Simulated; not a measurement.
# CdTe (F-43m): G0W0 levels on several kinds of atomic data

Aim: G0W0 levels of CdTe (F-43m) at Γ with PAW set soft_1, hard PAW, norm-conserving and all-electron data.

Method: G0W0 on PBE, plane waves, several kinds of atomic data.

This is a report of a sequence of runs, with most program output left out.

### 1. Set-up

It takes space group F-43m (No. 216, cubic). Conventional cell: a = 6.480 Å, b = 6.480 Å, c = 6.480 Å, α = 90.00°, β = 90.00°, γ = 90.00°. Nearest to Cd lie 4 Te at 2.81 Å. Te has 4 Cd at 2.81 Å nearest. Farther neighbours and most contacts between anions are not listed.

As a file:

```cif
data_structure
_symmetry_space_group_name_H-M 'P 1'
_symmetry_Int_Tables_number 1
_cell_length_a 4.5821
_cell_length_b 4.5821
_cell_length_c 4.5821
_cell_angle_alpha 60.000
_cell_angle_beta 60.000
_cell_angle_gamma 60.000
_cell_volume 68.02
loop_
_atom_site_label
_atom_site_type_symbol
_atom_site_fract_x
_atom_site_fract_y
_atom_site_fract_z
_atom_site_occupancy
Cd1 Cd 0.00000 0.00000 0.00000 1
Te2 Te 0.25000 0.25000 0.25000 1
```

The cell and positions come from the Crystallography Open Database and are kept as given unless a step says otherwise. Spin-orbit coupling is left out unless a step names it.

### 2. PAW set soft_1 data

Now the one-shot GW correction: screening in the RPA, then the self-energy of the levels asked for. This step takes PAW set soft_1 files.

This step: G0W0 on PBE, plane waves, PAW; PAW set soft_1.

The input, input.yaml:

```yaml
crystal:
  lattice:
    - [0.0, 3.24, 3.24]
    - [3.24, 0.0, 3.24]
    - [3.24, 3.24, 0.0]
  atoms:
    - { symbol: Cd, position: [0.0, 0.0, 0.0] }
    - { symbol: Te, position: [0.25, 0.25, 0.25] }
kpoints:
  mp_grid: { grid: [4, 4, 4] }
hamiltonian:
  xc: pbe
  pseudopotentials: { kind: paw, paw: { folder: soft_1 } }
scf:
  occupations: { method: fixed }
gw:
  n_empty_bands: 283
  ecut_chi: 150.0
  qp_bands: [v6, c3]
  qp_kpoints: [[0, 0, 0]]
  screening: { model: contour_deformation }
```

Started as:

```
dft run input.yaml --threads 3 --pin off --max-ram 92160MiB --backend cuda --events-out ev --progress --plain --runs-dir out --devices 1 --max-vram 13GiB
```

Elapsed: 12 s, on 1 × NVIDIA H100 80GB HBM3 (shared by 6 runs) with 3 threads of AMD EPYC 7R13 (Zen 3), shared host; peak memory 1.2 GiB.

This step gave:

| Item | Value |
| --- | --- |
| bands summed | 301 |
| RPA ε∞ on this mesh (eigenvalues) | 26.20, 26.20, 26.20 |
| plane waves in the screening matrix | 283 |
| q-points in the mesh | 64 |
| least direct G0W0 gap on the computed points | 1.356 eV |

### 3. Hard PAW data

This step: G0W0 on PBE, plane waves, PAW.

input.yaml, as its differences from that of step 2:

```diff
@@ -12,3 +12,3 @@
   xc: pbe
-  pseudopotentials: { kind: paw, paw: { folder: soft_1 } }
+  pseudopotentials: { kind: paw, source: dft }
 scf:
```

Run time: 15 s. Hardware: 1 × NVIDIA H100 80GB HBM3 (shared by 6 runs) with 3 threads; peak memory 1.2 GiB.

Numbers from this step:

```yaml
bands_summed: 301
rpa_eps_infinity_on_this_mesh_eigenvalues: 26.21, 26.21, 26.21
plane_waves_in_the_screening_matrix: 283
q_points_in_the_mesh: 64
least_direct_g0w0_gap_on_the_computed_points: 1.370 eV
```

### 4. Norm-conserving data

This step: G0W0 on PBE, plane waves, norm-conserving pseudopotentials.

input.yaml, as its differences from that of step 3:

```diff
@@ -12,3 +12,3 @@
   xc: pbe
-  pseudopotentials: { kind: paw, source: dft }
+  pseudopotentials: { kind: nc }
 scf:
```

Wall time 14 s (1 × NVIDIA H100 80GB HBM3 (shared by 6 runs) with 3 threads); peak memory 1.4 GiB; 16 s of CPU time.

Numbers from this step:

```yaml
bands_summed: 301
rpa_eps_infinity_on_this_mesh_eigenvalues: 26.31, 26.31, 26.31
plane_waves_in_the_screening_matrix: 283
least_direct_g0w0_gap_on_the_computed_points: 1.340 eV
```

### 5. All-electron data

This step: G0W0 on PBE, plane waves, all-electron datasets made for the crystal.

input.yaml, as its differences from that of step 4:

```diff
@@ -12,3 +12,3 @@
   xc: pbe
-  pseudopotentials: { kind: nc }
+  pseudopotentials: { kind: all_electron }
 scf:
```

It took 37 s on 1 × NVIDIA H100 80GB HBM3 (shared by 6 runs) with 3 threads; peak memory 3.2 GiB.

This step gave:

| Property | Result |
| --- | --- |
| bands summed | 333 |
| RPA ε∞ on this mesh (eigenvalues) | 26.08, 26.08, 26.08 |
| plane waves in the screening matrix | 283 |
| least direct G0W0 gap on the computed points | 1.360 eV |

### 6. The levels at Γ

PBE levels at Γ, in eV from the top filled level at Γ, which need not be the valence top:

```csv
band,PAW set soft_1,hard PAW,norm-conserving,all-electron
v6,-8.309,-8.312,-8.309,-8.311
v5,-8.050,-8.053,-8.051,-8.053
v4,-8.050,-8.053,-8.051,-8.053
v3,0.000,0.000,0.000,0.000
v2,0.000,0.000,0.000,0.000
v1,0.000,0.000,0.000,0.000
c1,0.760,0.760,0.758,0.762
c2,4.600,4.601,4.606,4.602
c3,4.600,4.601,4.606,4.602
```

G0W0 levels at Γ, in eV from the top filled level at Γ, which need not be the valence top:

| band | PAW set soft_1 | hard PAW | norm-conserving | all-electron |
| --- | --- | --- | --- | --- |
| v6 | -8.753 | -8.823 | -8.861 | -8.918 |
| v5 | -8.521 | -8.604 | -8.645 | -8.690 |
| v4 | -8.521 | -8.604 | -8.645 | -8.690 |
| v3 | 0.000 | 0.000 | 0.000 | 0.000 |
| v2 | 0.000 | 0.000 | 0.000 | 0.000 |
| v1 | 0.000 | 0.000 | 0.000 | 0.000 |
| c1 | 1.356 | 1.370 | 1.340 | 1.360 |
| c2 | 5.196 | 5.217 | 5.190 | 5.207 |
| c3 | 5.196 | 5.217 | 5.190 | 5.207 |

Times are wall times on 1 × NVIDIA H100 80GB HBM3 (shared by 6 runs) with 3 threads of AMD EPYC 7R13 (Zen 3), shared host, good to a factor of about two.

```csv
data,cutoff (eV),plane waves,electrons,time,host memory (GiB)
PAW set soft_1,420,1363,36.0,12 s,1.2
hard PAW,640,2445,36.0,15 s,1.2
norm-conserving,1120,5817,36.0,14 s,1.4
all-electron,2805,22995,100.0,37 s,3.2
```

### 7. What came out

```json
{
  "PAW set soft_1": "direct gap at Γ 1.36 eV (start 0.76 eV)",
  "hard PAW": "direct gap at Γ 1.37 eV (start 0.76 eV)",
  "norm-conserving": "direct gap at Γ 1.34 eV (start 0.76 eV)",
  "all-electron": "direct gap at Γ 1.36 eV (start 0.76 eV)",
  "settings": "4×4×4 mesh, 283 empty bands, screening to 150 eV"
}
```

What this shows: Against the all-electron run, the direct G0W0 gap at Γ differs by −0.003 eV (PAW set soft_1), +0.01 eV (hard PAW) and −0.02 eV (norm-conserving), and the starting gap by −0.002, −0.002 and −0.004 eV. The largest difference in any level is +0.17 eV, for v5 on PAW set soft_1 data. All runs share mesh, empty bands and screening cutoff, which are modest; harder data converge more slowly in bands, so part of the differences is basis error. The RPA ε∞ on this mesh reaches over 25; with a narrow direct gap a coarse mesh can overstate it, and the correction is then too small. The many-body steps are scalar-relativistic: spin-orbit coupling is not in them.

[Paths, hosts, dates, memory and timing lines, banners, echoed tables and standing remarks are left out of the program output.]

[Logs are printed without paths, hosts, clocks, repeated set-up lines and the standing remarks that a program may print on its own settings, such as how far it seeks lower states.]

[Runs of the session that timed out or met a known fault of the program may be left out.]

[Cells called generated may have been cut or substituted from an entry of the Crystallography Open Database or the Materials Project.]

[Hosts, paths, dates, database ids (printed as entryN), source tags and the programs' standing remarks are cut or masked in the printed files.]
